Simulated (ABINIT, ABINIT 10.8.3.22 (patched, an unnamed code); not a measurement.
## NaHO (R3m): changed settings of a GW run in ABINIT

What do changed inputs do to GW on NaHO (R3m)?

Program: ABINIT 10.8.3.22 (patched build). Level of theory: LDA and many-body steps on it, plane waves. Results are calculated unless marked as measured.

### 1. Set-up

The structure is trigonal, space group R3m (No. 160). The conventional cell has a = 3.811 Å, b = 3.811 Å, c = 7.622 Å, α = 90.00°, β = 90.00°, γ = 120.00°. Na has 3 H at 2.26 Å and 6 O at 2.44 to 2.65 Å nearest. Nearest to H lie 1 O at 0.97 Å and 3 Na at 2.26 Å. Nearest to O lie 1 H at 0.97 Å and 6 Na at 2.44 to 2.65 Å. Farther neighbours and most contacts between anions are not listed.

The cell and positions are those that the Materials Project relaxed with its own functionals (PBE, PBE+U or r2SCAN), kept fixed.

### 2. Screening, 4×4×4 mesh, 29 bands, screening to 114.3 eV

This step: ABINIT 10.8.3.22 (patched build); RPA screening on LDA, plane waves, norm-conserving pseudopotentials.

The RPA dielectric matrix is built and inverted for each q.

File run.abi:

```
acell 3*1.0 Angstrom
rprim 
  1.905653384186 1.100229494321 2.540512334809
  -1.905653384186 1.100229494321 2.540512334809
  -0.000000000000 -2.200458988704 2.540512334782
ntypat 3
znucl 11 1 8
natom 3
typat 1 2 3
xred 
  0.014030000000 0.014030000000 0.014030000000
  0.613306000000 0.613306000000 0.613306000000
  0.485869000000 0.485869000000 0.485869000000
pp_dirpath "pseudos"
pseudos "Na.upf, H.upf, O.upf"
ecut 38
ngkpt 4 4 4
nshiftk 1
shiftk 0 0 0
kptopt 1
chksymbreak 0
istwfk *1
occopt 1
irdwfk 1
optdriver 3
nband 29
ecuteps 4.2
inclvkb 2
awtr 1
symchi 1
indata_prefix "in"
outdata_prefix "out"
tmpdata_prefix "tmp"
```

The run is started by

```sh
$ abinit run.abi > log
```

Output:

```text
.Version 10.8.3.22 of ABINIT. v10.8.2 released Aug 2026.

 Symmetries : space group R3 m (#160); Bravais hR (rhombohedral)
[... echo of the input left out ...]
== DATASET  1 ==================================================================
-   mpi_nproc: 1, omp_nthreads: -1 (-1 if OMP is not activated)

--- !DatasetInfo
iteration_state: {dtset: 1, }
dimensions: {natom: 3, nkpt: 13, mband: 29, nsppol: 1, nspinor: 1, nspden: 1, mpw: 2428, }
cutoff_energies: {ecut:  38.0, pawecutdg:  -1.0, }
electrons: {nelect:   1.60000000E+01, charge:   0.00000000E+00, occopt:   1.00000000E+00, tsmear:   1.00000000E-02, }

 SCREENING: Calculation of the susceptibility and dielectric matrices

 Based on a program developped by R.W. Godby, V. Olevano, G. Onida, and L. Reining.
 Incorporated in ABINIT by V. Olevano, G.-M. Rignanese, and M. Torrent.
.Using double precision arithmetic ; gwpc =  8

[... cell and pseudopotentials left out ...]
--------------------------------------------------------------------------------

 ==== K-mesh for the wavefunctions ====
 Number of points in the irreducible wedge :    13
[... list of points left out ...]
 Together with  6 symmetry operations and time-reversal symmetry
 yields    64 points in the full Brillouin Zone.

 ==== Q-mesh for the screening function ====
 Number of points in the irreducible wedge :    13
[... list of points left out ...]
 Together with  6 symmetry operations and time-reversal symmetry
 yields    64 points in the full Brillouin Zone.

 setmesh: FFT mesh size selected  =    24x   24x   24
          total number of points  =        13824

 vcoul_init : cutoff-mode = AUXILIARY_FUNCTION
 q-points for optical limit:   1
     1)      0.000010    0.000020    0.000030

- screening: taking advantage of time-reversal symmetry
- Maximum band index for partially occupied states nbvw = 8
- Remaining bands to be divided among processors   nbcw = 21
- Number of bands treated by each node ~21

 Number of electrons calculated from density =   16.0000; Expected =   16.0000
 average of density, n =  0.074186
 r_s =    1.4764
 omega_plasma =   26.2735 [eV]

 calculating chi0 at frequencies [eV] :
  1    0.000000E+00    0.000000E+00
  2    0.000000E+00    2.627347E+01

--------------------------------------------------------------------------------
  q-point number  1        q = ( 0.000000, 0.000000, 0.000000) [r.l.u.]
--------------------------------------------------------------------------------
[... chi0 elements left out ...]
 For q-point:  0.000010 0.000020 0.000030
  dielectric constant =   2.3647
  dielectric constant without local fields =   2.5774

  Average fulfillment of the sum rule on Im[epsilon] for q-point    1 :     26.22  [%]
[... wings left out ...]
  q-point number  2        q = ( 0.250000, 0.000000, 0.000000) [r.l.u.]
--------------------------------------------------------------------------------
[... chi0 elements left out ...]
  Average fulfillment of the sum rule on Im[epsilon] for q-point    2 :     42.87  [%]

 [... 11 further q-points ...]
```

Wall time 32 s (1 MPI rank of Arm Neoverse N1, shared host); peak memory 0.16 GiB.

Numbers from this step:

```yaml
eps_infinity_with_local_fields_on_this_mesh_along_the_program_s_q_direction: 2.365
the_same_without_local_fields: 2.577
plasma_frequency: 26.27 eV
plane_waves_in_the_screening_matrix: 89
```

Local fields lower ε∞ by 8 %. On a Γ-centred mesh this coarse the value itself is usually too large, while a short band sum pulls it down.

### 3. Base

The self-energy is evaluated for the states that the input lists, and the levels follow from it, in one-shot runs by the linearised quasiparticle equation.

This step: G0W0 on LDA, plane waves, norm-conserving pseudopotentials.

Edit run.abi of step 2 so:

```diff
@@ -24,8 +24,15 @@
 irdwfk 1
-optdriver 3
+optdriver 4
 nband 29
+gwcalctyp 0
+ecutsigx 38
+symsigma 1
+nkptgw 1
+kptgw 
+  0.0000000000 0.0000000000 0.0000000000
+bdgw 
+  7 11
 ecuteps 4.2
-inclvkb 2
-awtr 1
-symchi 1
+irdscr 1
+ppmodel 1
 indata_prefix "in"
```

The run is started by

```sh
$ abinit run.abi > log
```

Output:

```text
.Version 10.8.3.22 of ABINIT. v10.8.2 released Aug 2026.

 Symmetries : space group R3 m (#160); Bravais hR (rhombohedral)
[... echo of the input left out ...]
== DATASET  1 ==================================================================
-   mpi_nproc: 1, omp_nthreads: -1 (-1 if OMP is not activated)

--- !DatasetInfo
iteration_state: {dtset: 1, }
dimensions: {natom: 3, nkpt: 13, mband: 29, nsppol: 1, nspinor: 1, nspden: 1, mpw: 2428, }
cutoff_energies: {ecut:  38.0, pawecutdg:  -1.0, }
electrons: {nelect:   1.60000000E+01, charge:   0.00000000E+00, occopt:   1.00000000E+00, tsmear:   1.00000000E-02, }

 SIGMA: Calculation of the GW corrections

 Based on a program developped by R.W. Godby, V. Olevano, G. Onida, and L. Reining.
 Incorporated in ABINIT by V. Olevano, G.-M. Rignanese, and M. Torrent.
.Using double precision arithmetic ; gwpc =  8

[... cell and pseudopotentials left out ...]
--------------------------------------------------------------------------------

 ==== K-mesh for the wavefunctions ====
 Number of points in the irreducible wedge :    13
[... list of points left out ...]
 Together with  6 symmetry operations and time-reversal symmetry
 yields    64 points in the full Brillouin Zone.

 ==== Q-mesh for screening function ====
 Number of points in the irreducible wedge :    13
[... list of points left out ...]
 Together with  6 symmetry operations and time-reversal symmetry
 yields    64 points in the full Brillouin Zone.

 vcoul_init : cutoff-mode = AUXILIARY_FUNCTION
 q-points for optical limit:   1
     1)      0.000010    0.000020    0.000030
 setmesh: FFT mesh size selected  =    36x   36x   36
          total number of points  =        46656

 Number of electrons calculated from density =   16.0000; Expected =   16.0000
 average of density, n =  0.074186
 r_s =    1.4764
 omega_plasma =   26.2735 [eV]

 === KS Band Gaps ===
  >>>> For spin  1
   Minimum direct gap =   3.0749 [eV], located at k-point      :   0.0000  0.0000  0.0000
   Fundamental gap    =   3.0749 [eV], Top of valence bands at :   0.0000  0.0000  0.0000
                                       Bottom of conduction at :   0.0000  0.0000  0.0000
 SIGMA fundamental parameters:
 PLASMON POLE MODEL  1
 number of plane-waves for SigmaX                 2413
 number of plane-waves for SigmaC and W             89
 number of plane-waves for wavefunctions          2413
 number of bands                                    29
 number of independent spin polarizations            1
 number of spinorial components                      1
 number of k-points in IBZ                          13
 number of q-points in IBZ                          13
 number of symmetry operations                       6
 number of k-points in BZ                           64
 number of q-points in BZ                           64
 number of frequencies for dSigma/dE                 9
 frequency step for dSigma/dE [eV]                0.25
 number of omega for Sigma on real axis              0
 max omega for Sigma on real axis  [eV]           0.00
 zcut for avoiding poles [eV]                     0.10

 EPSILON^-1 parameters (SCR file):
 dimension of the eps^-1 matrix on file             89
 dimension of the eps^-1 matrix used                89
 number of plane-waves for wavefunctions          2413
 number of bands                                    29
 number of q-points in IBZ                          13
 number of frequencies                               2
 number of real frequencies                          1
 number of imag frequencies                          1

 matrix elements of self-energy operator (all in [eV])

 Perturbative Calculation

--- !SelfEnergy_ee
iteration_state: {dtset: 1, }
kpoint     : [   0.000,    0.000,    0.000, ]
spin       : 1
KS_gap     :    3.075
QP_gap     :    5.980
Delta_QP_KS:    2.905
data: !SigmaeeData |
     Band     E0 <VxcDFT>   SigX SigC(E0)      Z dSigC/dE  Sig(E)    E-E0       E
        7  -0.702 -18.927 -24.865   4.399   0.788  -0.270 -20.139  -1.213  -1.915
        8  -0.702 -18.927 -24.865   4.399   0.788  -0.270 -20.139  -1.213  -1.915
        9   2.373 -10.279  -5.721  -2.600   0.864  -0.157  -8.587   1.692   4.065
       10  12.151  -7.750  -2.331  -3.157   0.865  -0.156  -5.792   1.958  14.109
       11  12.151  -7.750  -2.331  -3.157   0.865  -0.156  -5.792   1.958  14.109

== END DATASET(S) ==============================================================
================================================================================

 -outvars: echo values of variables after computation  --------
           etotal      0.0000000000E+00
            nband          29
             nkpt          13
          spgroup         160
 [... the other variables as echoed above ...]

 Calculation completed.
```

The job ended after 5.2 s (1 MPI rank; peak memory 0.16 GiB).

This step gave:

- G0W0 gap on the points computed: 5.98 eV
- starting gap on the mesh: 3.075 eV
- k of the valence top: 0, 0, 0
- k of the conduction bottom: 0, 0, 0
- Z at the valence top: 0.788
- Z at the conduction bottom: 0.864
- least direct G0W0 gap on the computed points: 5.98 eV

The gap on the mesh goes from 3.07 eV to 5.98 eV, a correction of +2.91 eV.

### 4. Smaller part of the screening matrix

Edit run.abi of step 3 so:

```diff
@@ -34,3 +34,3 @@
   7 11
-ecuteps 4.2
+ecuteps 1.1
 irdscr 1
```

The run is started by

```sh
$ abinit run.abi > log
```

Output:

```text
.Version 10.8.3.22 of ABINIT. v10.8.2 released Aug 2026.

 Symmetries : space group R3 m (#160); Bravais hR (rhombohedral)
[... echo of the input left out ...]
== DATASET  1 ==================================================================
-   mpi_nproc: 1, omp_nthreads: -1 (-1 if OMP is not activated)

--- !DatasetInfo
iteration_state: {dtset: 1, }
dimensions: {natom: 3, nkpt: 13, mband: 29, nsppol: 1, nspinor: 1, nspden: 1, mpw: 2428, }
cutoff_energies: {ecut:  38.0, pawecutdg:  -1.0, }
electrons: {nelect:   1.60000000E+01, charge:   0.00000000E+00, occopt:   1.00000000E+00, tsmear:   1.00000000E-02, }

 SIGMA: Calculation of the GW corrections

 Based on a program developped by R.W. Godby, V. Olevano, G. Onida, and L. Reining.
 Incorporated in ABINIT by V. Olevano, G.-M. Rignanese, and M. Torrent.
.Using double precision arithmetic ; gwpc =  8

[... cell and pseudopotentials left out ...]
--------------------------------------------------------------------------------

 ==== K-mesh for the wavefunctions ====
 Number of points in the irreducible wedge :    13
[... list of points left out ...]
 Together with  6 symmetry operations and time-reversal symmetry
 yields    64 points in the full Brillouin Zone.

 ==== Q-mesh for screening function ====
 Number of points in the irreducible wedge :    13
[... list of points left out ...]
 Together with  6 symmetry operations and time-reversal symmetry
 yields    64 points in the full Brillouin Zone.

 vcoul_init : cutoff-mode = AUXILIARY_FUNCTION
 q-points for optical limit:   1
     1)      0.000010    0.000020    0.000030
 setmesh: FFT mesh size selected  =    36x   36x   36
          total number of points  =        46656

 Number of electrons calculated from density =   16.0000; Expected =   16.0000
[...]
number of q-points in IBZ                          13
 number of symmetry operations                       6
 number of k-points in BZ                           64
 number of q-points in BZ                           64
 number of frequencies for dSigma/dE                 9
 frequency step for dSigma/dE [eV]                0.25
 number of omega for Sigma on real axis              0
 max omega for Sigma on real axis  [eV]           0.00
 zcut for avoiding poles [eV]                     0.10

 EPSILON^-1 parameters (SCR file):
 dimension of the eps^-1 matrix on file             89
 dimension of the eps^-1 matrix used                15
 number of plane-waves for wavefunctions          2413
 number of bands                                    29
 number of q-points in IBZ                          13
 number of frequencies                               2
 number of real frequencies                          1
 number of imag frequencies                          1

 matrix elements of self-energy operator (all in [eV])

 Perturbative Calculation

--- !SelfEnergy_ee
iteration_state: {dtset: 1, }
kpoint     : [   0.000,    0.000,    0.000, ]
spin       : 1
KS_gap     :    3.075
QP_gap     :    6.613
Delta_QP_KS:    3.539
data: !SigmaeeData |
     Band     E0 <VxcDFT>   SigX SigC(E0)      Z dSigC/dE  Sig(E)    E-E0       E
        7  -0.702 -18.927 -24.865   3.509   0.829  -0.206 -20.941  -2.014  -2.716
        8  -0.702 -18.927 -24.865   3.509   0.829  -0.206 -20.941  -2.014  -2.716
        9   2.373 -10.279  -5.721  -2.810   0.872  -0.146  -8.755   1.524   3.897
       10  12.151  -7.750  -2.331  -3.183   0.866  -0.154  -5.813   1.937  14.089
       11  12.151  -7.750  -2.331  -3.183   0.866  -0.154  -5.813   1.937  14.089

== END DATASET(S) ==============================================================
================================================================================

 -outvars: echo values of variables after computation  --------
           etotal      0.0000000000E+00
            nband          29
             nkpt          13
          spgroup         160
 [... the other variables as echoed above ...]

 Calculation completed.
```

Run time: 4.1 s. Hardware: 1 MPI rank; peak memory 0.16 GiB.

This step gave:

* G0W0 gap on the points computed: 6.613 eV
* starting gap on the mesh: 3.075 eV
* k of the valence top: 0, 0, 0
* k of the conduction bottom: 0, 0, 0
* Z at the valence top: 0.829
* Z at the conduction bottom: 0.872
* least direct G0W0 gap on the computed points: 6.613 eV

### 5. Contour deformation on a plasmon-pole file

Edit run.abi of step 4 so:

```diff
@@ -26,3 +26,3 @@
 nband 29
-gwcalctyp 0
+gwcalctyp 2
 ecutsigx 38
@@ -34,5 +34,4 @@
   7 11
-ecuteps 1.1
+ecuteps 4.2
 irdscr 1
-ppmodel 1
 indata_prefix "in"
```

The run is started by

```sh
$ abinit run.abi > log
```

Output:

```text
.Version 10.8.3.22 of ABINIT. v10.8.2 released Aug 2026.

 Symmetries : space group R3 m (#160); Bravais hR (rhombohedral)
================================================================================
 Values of the parameters that define the memory need of the present run
     intxc =       0    ionmov =       0      iscf =       7    lmnmax =       5
     lnmax =       5     mgfft =      36  mpssoang =       3    mqgrid =    3001
     natom =       3  nloc_mem =       1    nspden =       1   nspinor =       1
    nsppol =       1      nsym =       6    n1xccc =    2501    ntypat =       3
    occopt =       1   xclevel =       1
-    mband =          29        mffmem =           1         mkmem =          13
       mpw =        2428          nfft =       46656          nkpt =          13
================================================================================
  Rough estimation (10% accuracy) of disk space for files :
================================================================================

--------------------------------------------------------------------------------
------------- Echo of variables that govern the present computation ------------
--------------------------------------------------------------------------------
 -outvars: echo values of preprocessed input variables --------
            acell      1.8897261259E+00  1.8897261259E+00  1.8897261259E+00 Bohr

             bdgw           7      11
      chksymbreak           0
             ecut      3.80000000E+01 Hartree
          ecuteps      4.20000000E+00 Hartree
         ecutsigx      3.80000000E+01 Hartree
          ecutwfn      3.80000000E+01 Hartree
-          fftalg         112
        gwcalctyp           2
           irdscr           1
           irdwfk           1

[...]
1)      0.000010    0.000020    0.000030
 setmesh: FFT mesh size selected  =    36x   36x   36
          total number of points  =        46656

 Number of electrons calculated from density =   16.0000; Expected =   16.0000
 average of density, n =  0.074186
 r_s =    1.4764
 omega_plasma =   26.2735 [eV]

 === KS Band Gaps ===
  >>>> For spin  1
   Minimum direct gap =   3.0749 [eV], located at k-point      :   0.0000  0.0000  0.0000
   Fundamental gap    =   3.0749 [eV], Top of valence bands at :   0.0000  0.0000  0.0000
                                       Bottom of conduction at :   0.0000  0.0000  0.0000
 SIGMA fundamental parameters:
 CONTOUR DEFORMATION
 number of plane-waves for SigmaX                 2413
 number of plane-waves for SigmaC and W             89
 number of plane-waves for wavefunctions          2413
 number of bands                                    29
 number of independent spin polarizations            1
 number of spinorial components                      1
 number of k-points in IBZ                          13
 number of q-points in IBZ                          13
 number of symmetry operations                       6
 number of k-points in BZ                           64
 number of q-points in BZ                           64
 number of frequencies for dSigma/dE                 9
 frequency step for dSigma/dE [eV]                0.25
 number of omega for Sigma on real axis              0
 max omega for Sigma on real axis  [eV]           0.00
 zcut for avoiding poles [eV]                     0.10

 EPSILON^-1 parameters (SCR file):
 dimension of the eps^-1 matrix on file             89
 dimension of the eps^-1 matrix used                89
 number of plane-waves for wavefunctions          2413
 number of bands                                    29
 number of q-points in IBZ                          13
 number of frequencies                               2
 number of real frequencies                          1
 number of imag frequencies                          1

 matrix elements of self-energy operator (all in [eV])

 Perturbative Calculation

--- !ERROR
message: |
    Fatal error

--- from the log ---
Fatal error
```

It took 3.5 s on 1 MPI rank; peak memory 0.16 GiB.

The run stopped with an error after 3.5 s.

The fault put into this input: contour deformation on a plasmon-pole file.

### 6. Side by side

Times are wall times on 1 MPI rank of Arm Neoverse N1, shared host, good to a factor of about two. A run's time includes the screening step that it read.

```csv
run,mesh,bands,screening cutoff (eV),DFT gap (eV),gap on the mesh (eV),direct (eV),ε∞ used,time
base,4×4×4,29,114.3,3.075,5.980,5.980,2.36,37 s
smaller part of the screening matrix,4×4×4,29,29.9,3.075,6.613,6.613,2.36,36 s
```

### 7. What came out

| Item | Value |
| --- | --- |
| base | 5.980 eV |
| smaller part of the screening matrix | 6.613 eV |
| known limits | not at the basis limit; coarse k mesh |

**Reading.** Smaller part of the screening matrix: +0.633 eV against base (keys changed: ecuteps). Bands and cutoff are finite, so the gap is not at the basis limit. The miss can reach some tenths of an eV and take either sign; the mesh is an error of its own. In the G0W0 runs levels were corrected at 1 k point alone, so a gap called «on the mesh» is the least over those, and an edge elsewhere would be missed. The 4×4×4 mesh is coarse for this cell, which bears on the long-range parts of exchange and screening.

[Paths, hosts, dates, memory and timing lines, banners, echoed tables and standing remarks are left out of the program output.]

[Logs are printed without paths, hosts, clocks, repeated set-up lines and the standing remarks that a program may print on its own settings, such as how far it seeks lower states.]

[Runs of the session that timed out or met a known fault of the program may be left out.]

[Hosts, paths, dates, database ids (printed as entryN), source tags and the programs' standing remarks are cut or masked in the printed files.]

[G0W0 gaps are taken among the corrected bands and points alone; a level outside them can change the order at an edge.]

[Where the unnamed code stands beside ABINIT at settings called matched, ABINIT's density can come from a denser mesh and the files from another edition; pairs whose starting gaps differed by over 0.03 eV were left out, so agreement reads better than it is.]
